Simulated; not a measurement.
# SiC (F-43m): O_C-V_Si, q = 0, part 2 of 3

How does the lattice of SiC (F-43m) respond to O_C-V_Si at charge 0, and which states lie at the filling edge? The model is a cell of 64 host atoms with 1 site emptied and 1 O put on a site of the host.

Plane-wave PAW DFT, LDA; relaxation and single points of a defect supercell.

So far: Set-up; Geometry, LDA.

**3. Single point**

Level of this step: plane-wave PAW DFT, LDA; single point of a neutral defect supercell on the structure relaxed with LDA.

The relaxed structure is kept and the sampling changed to a 2×2×2 shifted mesh. This run also reports how far each state near the gap is spread, and the spin density at the nuclei.

The sampling is now a 2×2×2 shifted mesh.

Input file q0_M2.point/input.yaml:

```yaml
crystal:
  checkpoint: "../q0_M2.relax_smeared.run"
  host: checkpoint
basis:
  ecutwfc: 420
  xc_grid: 2
hamiltonian:
  xc: lda
kpoints:
  mp_grid: { grid: [2, 2, 2], shift: [0.5, 0.5, 0.5] }
magnetization:
  spin_polarized: true
  initial_magnetization: 2
  spin_locking: { lock_magnetization: hard }
scf:
  occupations: { method: fermi_dirac, width: 0.01 }
  max_iter: 80
output:
  forces: true
  eigenvalues: true
  charged_corrections:
    epsilon: 7.06
    static_epsilon: 10.43
    defect_position: [0.4375, 0.4375, 0.4375]
  eigenstates: { localisation: true }
  populations: true
  efg: {}
  band_densities: [{ bands: [v1, v1] }, { bands: [c1, c1] }]
  write_density: true
  write_potential: true
  volumetric_format: npy
checkpoint:
  write: "../q0_M2.point.run"
  compress: false
  write_wavefunctions: false
  write_every: 100000
```

Started as:

```
$ dft run input.yaml --threads 4 --pin off --max-ram 9420MiB --backend cpu --events-out ev --progress --plain --runs-dir out
```

Numbers of over 12 decimals in the logs are rounded to 6 here.

What it wrote:

```text
[...]
Warning: at least one further symmetry operation maps every atom of the structure, as the run holds it, onto an atom to within 2.57e-5 (fractional), and is not used: no operation is sought that the atoms, as the run holds them, miss by more than 2.00e-5, [...]
crystal.checkpoint: the structure is that of <dir>, a `relax` run, at its step 6: its result, under lda at a charge of 0 e; 63 atoms read, 3 with a starting moment; this run starts in the magnetic order that was found there; [...]
[...]
Crystal: 63 atoms, lattice volume = 649.000 Å³
Basis set: ecut = 420 eV, 12797 PW (Γ), exchange–correlation on 120×120×120 points (8 copies of the dense FFT grid, shifted against one another)
Bands: 191, of which v1, the nominal top of the filled ones, is band 127 counted from 1 (126 counted from 0)
Symmetry: 1 space group operations
[...]
k-points: 4 of 8 (time reversal used)
[...]
Starting moments: Σ|m| = 2 μB on 3 of 63 sites
[...]
SCF iter   1: F=—  HF=-27036.558867 eV  |F-HF|=—  |Δ(HF+E_count)|=         —  Δρ=8.66e-2 (↑7.96e-2 ↓8.66e-2)  dr2=2.44e2  dr2_m=7.69e-1  M=2.000 μB ∫|m|=2.131 μB  β_m=0.30  ethr=3.10e-3  ⟨swp⟩=6.8  Hψ=6651  notcnv=0  defer=341
[...]
SCF iter  12: F=-26968.719450 eV  HF=-26968.719450 eV  |F-HF|=7.48e-9  |Δ(HF+E_count)|=   2.52e-8  Δρ=6.49e-7 (↑4.72e-7 ↓6.49e-7)  dr2=1.25e-8  dr2_m=1.67e-10  M=2.000 μB ∫|m|=2.087 μB  ethr=3.94e-11  ⟨swp⟩=8.0  Hψ=8109  notcnv=0
SCF 1 converged in 12 iterations: F = -26968.719450 eV  dr2 = 1.25e-8
[...]
SCF converged after 12 iterations
Stability checked in part: among states of this total moment the steps that led to this state did not find it unstable. No probe was made; neither looks for a lower state of another moment (fixed_total_moment; see scf.lower_state_search)
Magnetization: 2.0000 μB (128.0000 up, 126.0000 down)
Absolute magnetization: 2.0898 μB (∫|ρ↑−ρ↓|, with the PAW one-centre terms)
[...]
Per-site moments (μB) at R_I (Å): [(6.051842638368702e-5, 0.770824), (-0.000347912, 0.769161), (-0.000347818, 0.769158), [... 60 left out ...]
Free energy (F): -26968.719450 eV
[...]
Internal energy: -26968.719450 eV  (E = F + TS)
E sigma→0 (E₀):  -26968.719450 eV
Fermi energy:    10.017055 (↑ 10.572648, ↓ 9.746624) eV
[...]
--- Forces (eV/Å), atoms counted from 1 ---
  atom   1  Si    -0.00895116    -0.00866998     0.00939787
  atom   2  Si    -0.00480146     0.00889888    -0.00914297
  [... 5 atoms left out ...]
  atom   8  O      0.10252960     0.10230109    -0.09993151
  [... 3 atoms left out ...]
  atom  12  Si     0.01036285    -0.06369966    -0.00979787
  [... 6 atoms left out ...]
  atom  19  Si     0.00972683     0.00973939     0.06033882
  [... 3 atoms left out ...]
  atom  23  C      0.05278265    -0.04755213    -0.02191879
  [... 7 atoms left out ...]
  atom  31  C      0.22788143    -0.13151348     0.13187840
  [... 2 atoms left out ...]
  atom  34  Si    -0.06193091     0.01032016    -0.00882355
  [... 2 atoms left out ...]
  atom  37  C      0.02196304     0.05279138     0.04713357
  atom  38  C      0.02156907    -0.04641860    -0.05331340
  [... 7 atoms left out ...]
  atom  46  C     -0.13248265    -0.13219748    -0.22521513
  [... 6 atoms left out ...]
  atom  53  C     -0.13203889     0.22847231     0.13166580
  [... 10 atoms left out ...]
  max |Σ_I F_I| component: 6.51e-5 eV/Å
--- PAW observables at the nuclei: V_zz in 10²¹ V/m², potentials from the cell's mean, atoms counted from 1 ---
  [... 14 lines on atoms farther from the defect left out ...]
  atom   8  O  V_zz =   -11.148392   η = 0.0002   by run symmetry: allowed
            electrostatic potential = -622.716740 V   contact ρ = 2123.391622 e/Å³   contact ρ_s (e/Å³): all electrons -0.038486, valence -0.034355
  [... 6 lines on atoms farther from the defect left out ...]
  atom  12  Si V_zz =    +8.485031   η = 0.0202   by run symmetry: allowed
[...]
atom  19  Si V_zz =    +8.476683   η = 0.0206   by run symmetry: allowed
[...]
atom  23  C  V_zz =    +0.577463   η = 0.2200   by run symmetry: allowed
[...]
atom  31  C  V_zz =    +2.196213   η = 0.0257   by run symmetry: allowed
[...]
atom  34  Si V_zz =    +8.481306   η = 0.0204   by run symmetry: allowed
[...]
atom  37  C  V_zz =    +0.577869   η = 0.2203   by run symmetry: allowed
[...]
atom  38  C  V_zz =    +0.577858   η = 0.2189   by run symmetry: allowed
[...]
atom  46  C  V_zz =    +2.194849   η = 0.0260   by run symmetry: allowed
[...]
atom  53  C  V_zz =    +2.196536   η = 0.0258   by run symmetry: allowed
[...]
--- Band table (eV; the first three rows and the last of 8) ---
[...]
[... further k-points left out ...]
--- Löwdin populations: 63 sites ---
  site symbol       q [e]    m [muB]
     0     Si      2.9574    -0.0000
     1     Si      2.9543    -0.0010
  [... 5 atoms left out ...]
     7      O      6.6563     0.0012
  [... 3 atoms left out ...]
    11     Si      2.8136     0.0003
  [... 6 atoms left out ...]
    18     Si      2.8136     0.0003
  [... 3 atoms left out ...]
    22      C      4.9654     0.0041
  [... 7 atoms left out ...]
    30      C      4.8590     0.5267
  [... 2 atoms left out ...]
    33     Si      2.8136     0.0003
  [... 2 atoms left out ...]
    36      C      4.9654     0.0041
    37      C      4.9654     0.0041
  [... 7 atoms left out ...]
    45      C      4.8591     0.5265
  [... 6 atoms left out ...]
    52      C      4.8590     0.5268
  [... 10 atoms left out ...]
  spilling = 0.010064 (of n_electrons = 254.000000)
--- Band densities, each state counted as filled ---
  window                                       electrons  max residual (eV)  cut levels
  bands: [v1, v1]                    1.000000 + 1.000000             3.3e-4           2
  bands: [c1, c1]                    1.000000 + 1.000000             3.7e-4           2
```

Run time: 1.7 min. Hardware: 4 threads of Arm Neoverse V1, shared host; peak memory 2.6 GiB.

Under LDA at a 2×2×2 shifted mesh the largest force component on this structure is 0.23 eV/Å, so it isn't at rest in these settings.

From eigenstates.tsv, first k-point; energies on the run's zero. The participation number counts the atoms that a state is spread over, of 63; bands count from 0.

| spin | band | energy (eV) | occupation | participation | largest share on | share |
| --- | --- | --- | --- | --- | --- | --- |
| down | 120 | 8.391 | 1.00 | 34.6 | C63 | 0.08 |
| down | 121 | 8.391 | 1.00 | 34.6 | C63 | 0.08 |
| down | 122 | 8.603 | 1.00 | 42.8 | C29 | 0.04 |
| down | 123 | 8.791 | 1.00 | 41.7 | C24 | 0.04 |
| down | 124 | 8.791 | 1.00 | 41.7 | C60 | 0.04 |
| down | 125 | 8.941 | 1.00 | 9.5 | C31 | 0.18 |
| down | 126 | 10.550 | 0.00 | 5.6 | C46 | 0.34 |
| down | 127 | 10.550 | 0.00 | 5.6 | C53 | 0.37 |
| down | 128 | 11.289 | 0.00 | 48.2 | Si12 | 0.05 |
| down | 129 | 11.529 | 0.00 | 58.8 | Si20 | 0.02 |
| down | 130 | 11.529 | 0.00 | 58.8 | Si3 | 0.03 |
| up | 122 | 8.426 | 1.00 | 11.5 | C31 | 0.16 |
| up | 123 | 8.559 | 1.00 | 42.9 | C29 | 0.04 |
| up | 124 | 8.741 | 1.00 | 41.2 | C61 | 0.05 |
| up | 125 | 8.742 | 1.00 | 41.2 | C60 | 0.04 |
| up | 126 | 9.888 | 1.00 | 6.1 | C53 | 0.31 |
| up | 127 | 9.888 | 1.00 | 6.1 | C46 | 0.36 |
| up | 128 | 11.251 | 0.00 | 47.6 | Si12 | 0.05 |
| up | 129 | 11.506 | 0.00 | 58.8 | Si4 | 0.02 |
| up | 130 | 11.506 | 0.00 | 58.8 | Si3 | 0.03 |
| up | 131 | 12.544 | 0.00 | 49.9 | O8 | 0.04 |
| up | 132 | 12.821 | 0.00 | 56.0 | Si12 | 0.03 |

Under LDA at the first k-point of a 2×2×2 shifted mesh, the highest filled state is spin up, spread over 6 of 63 atoms, and the lowest empty one, 0.66 eV above it, is spin down, spread over 6 of 63 atoms.

Valence electrons by atom (Löwdin), nearest atoms first, with the excess over far atoms of the same element, which can also hold differences between inequivalent host sites (the log counts sites from 0):

| atom | distance from the centre (Å) | electrons | excess |
| --- | --- | --- | --- |
| O8 | 1.24 | 6.656 | - |
| Si34 | 2.39 | 2.814 | -0.145 |
| Si19 | 2.40 | 2.814 | -0.145 |
| Si12 | 2.40 | 2.814 | -0.145 |
| C53 | 2.51 | 4.859 | -0.103 |
| C46 | 2.51 | 4.859 | -0.103 |
| C31 | 2.52 | 4.859 | -0.103 |
| C38 | 3.16 | 4.965 | 0.003 |

The largest moments in the atoms' spheres: C53 0.27, C31 0.27, C46 0.27, C55 0.03, C29 0.03, C54 0.03 μB.

Contact couplings A = (2/3) μ0 ge μB gN μN ρs / (2S h), for each element's most abundant magnetic isotope:

| atom | isotope | distance from the centre (Å) | contact spin density (e/Å³) | A (MHz) |
| --- | --- | --- | --- | --- |
| C46 | 13C | 2.51 | 0.481 | 40.1 |
| C31 | 13C | 2.52 | 0.481 | 40.0 |
| C53 | 13C | 2.51 | 0.481 | 40.0 |
| Si59 | 29Si | 3.86 | -0.149 | 9.8 |
| Si57 | 29Si | 3.86 | -0.149 | 9.8 |
| Si58 | 29Si | 3.86 | -0.149 | 9.8 |
| C55 | 13C | 4.93 | 0.0864 | 7.2 |
| C30 | 13C | 4.94 | 0.0863 | 7.2 |
| C54 | 13C | 4.93 | 0.0863 | 7.2 |
| C29 | 13C | 4.94 | 0.0863 | 7.2 |

Spin density in the ac plane at fractional y = 0.437, through the centre.

Values in e/Å³, 13 rows by 16 columns, each cell a mean:
```
0.00 0.00 0.00 0.00 0.00 0.00 0.00 0.00 0.00 0.00 0.00 0.00 0.00 0.00 0.00 0.00
0.00 0.00 0.00 0.00 0.00 0.00 0.00 0.00 0.00 0.00 0.00 0.00 0.00 0.01 0.01 0.00
0.00 0.00 0.00 0.00 0.00 0.00 0.00 0.00 0.00 0.00 0.00 0.00 0.00 0.01 0.01 0.00
0.00 0.00 0.00 0.00 0.00 0.00 0.00 0.00 0.01 0.01 0.00 0.00 0.00 0.00 0.00 0.00
0.00 0.00 0.00 0.00 0.00 0.00 0.00 0.01 0.03 0.13 0.11 0.01 0.00 0.00 0.00 0.00
0.00 0.00 0.00 0.00 0.00 0.00 0.00 0.00 0.03 0.09 0.10 0.02 0.00 0.00 0.00 0.00
0.00 0.00 0.00 0.00 0.00 0.00 0.00 0.00 0.00 0.01 0.01 0.00 0.00 0.00 0.00 0.00
0.00 0.00 0.00 0.00 0.00 0.00 0.00 0.00 0.00 0.00 0.00 0.00 0.00 0.00 0.00 0.00
0.00 0.00 0.00 0.00 0.00 0.00 0.00 0.00 0.00 0.00 0.00 0.00 0.00 0.00 0.00 0.00
0.00 0.00 0.00 0.00 0.00 0.00 0.00 0.00 0.00 0.00 0.00 0.00 0.00 0.00 0.00 0.00
0.00 0.00 0.00 0.00 0.00 0.00 0.00 0.00 0.00 0.00 0.00 0.00 0.00 0.00 0.00 0.00
0.00 0.00 0.00 0.00 0.00 0.00 0.00 0.00 0.00 0.00 0.00 0.00 0.00 0.00 0.00 0.00
0.00 0.00 0.00 0.00 0.00 0.00 0.00 0.00 0.00 0.00 0.00 0.00 0.00 0.00 0.00 0.00
```
Columns run along a (8.7 Å), rows up along c (8.7 Å).

Electrostatic potential energy in the ac plane at fractional y = 0.437, through the centre. With pseudopotentials it is smooth inside the atoms' cores, unlike the true potential.

Ten even steps from '0' (-29 eV) to '9' (15 eV), each cell a mean:
```
037899998751037899998751
568899986565568899986565
888988874267888988874257
999887665478999887675468
999863246789999863257789
999850026899999850027899
998761037899998751037899
987665568999997665568899
874257889999996467888988
665368999999998778999887
256789999999999999999863
026899999999999999999850
037899999999999999998751
568899999999999999986565
888888887899999998874267
999876666799999886665478
999863257899999863246789
998740026899999840027899
998751036899998751037899
986565467899986566568899
874357788888873268888988
665478999887665478999887
256789999863257789999863
026899999850026899999850
```
Columns run along a (8.7 Å; values clipped at the 3rd and 97th percentile), rows up along c (8.7 Å).

Valence density in the ac plane at fractional y = 0.437, through the centre. It is the smooth field of the valence electrons, not physical close to the nuclei.

Values in e/Å³, 13 rows by 16 columns, each cell a mean:
```
0.3 0.2 0.1 0.1 0.2 0.5 0.8 0.7 0.3 0.2 0.1 0.1 0.2 0.5 0.8 0.7
0.2 0.1 0.1 0.2 0.5 1.0 1.2 0.6 0.2 0.1 0.1 0.2 0.5 1.0 1.2 0.6
0.1 0.1 0.2 0.3 0.5 0.8 0.6 0.3 0.1 0.1 0.2 0.3 0.5 0.8 0.6 0.3
0.1 0.3 0.6 0.6 0.3 0.3 0.2 0.1 0.1 0.3 0.7 0.7 0.4 0.3 0.2 0.1
0.4 0.9 1.2 0.7 0.3 0.1 0.1 0.1 0.2 0.6 1.0 0.8 0.3 0.2 0.1 0.2
0.6 0.9 0.8 0.4 0.1 0.1 0.0 0.0 0.1 0.3 0.4 0.3 0.1 0.1 0.2 0.3
0.3 0.4 0.2 0.1 0.1 0.1 0.1 0.0 0.0 0.1 0.1 0.1 0.1 0.3 0.5 0.5
0.3 0.2 0.1 0.1 0.2 0.5 0.4 0.1 0.0 0.0 0.1 0.1 0.3 0.8 1.1 0.7
0.2 0.1 0.2 0.2 0.5 1.0 0.7 0.2 0.1 0.1 0.1 0.2 0.6 1.0 0.9 0.4
0.1 0.2 0.4 0.4 0.4 0.4 0.2 0.1 0.1 0.2 0.4 0.4 0.4 0.5 0.3 0.2
0.2 0.6 1.0 0.8 0.3 0.2 0.1 0.1 0.3 0.7 1.0 0.7 0.3 0.2 0.1 0.1
0.5 1.0 1.1 0.5 0.2 0.1 0.1 0.2 0.6 1.1 1.0 0.5 0.2 0.1 0.1 0.2
0.4 0.6 0.4 0.2 0.1 0.2 0.3 0.3 0.5 0.6 0.4 0.2 0.1 0.2 0.3 0.3
```
Columns run along a (8.7 Å), rows up along c (8.7 Å).

(Part 2 of 3 ends here.)

[Logs are printed without paths, hosts, clocks, repeated set-up lines and the standing remarks that a program may print on its own settings, such as how far it seeks lower states.]

[Hosts, paths, dates, database ids (printed as entryN), source tags and the programs' standing remarks are cut or masked in the printed files.]

[A defect's name tells the site on which it was built; relaxed atoms can leave that site.]

[For some hosts the program warned that the k-mesh of the response run may be too coarse for force constants and the static dielectric constant; such warnings are not shown here.]
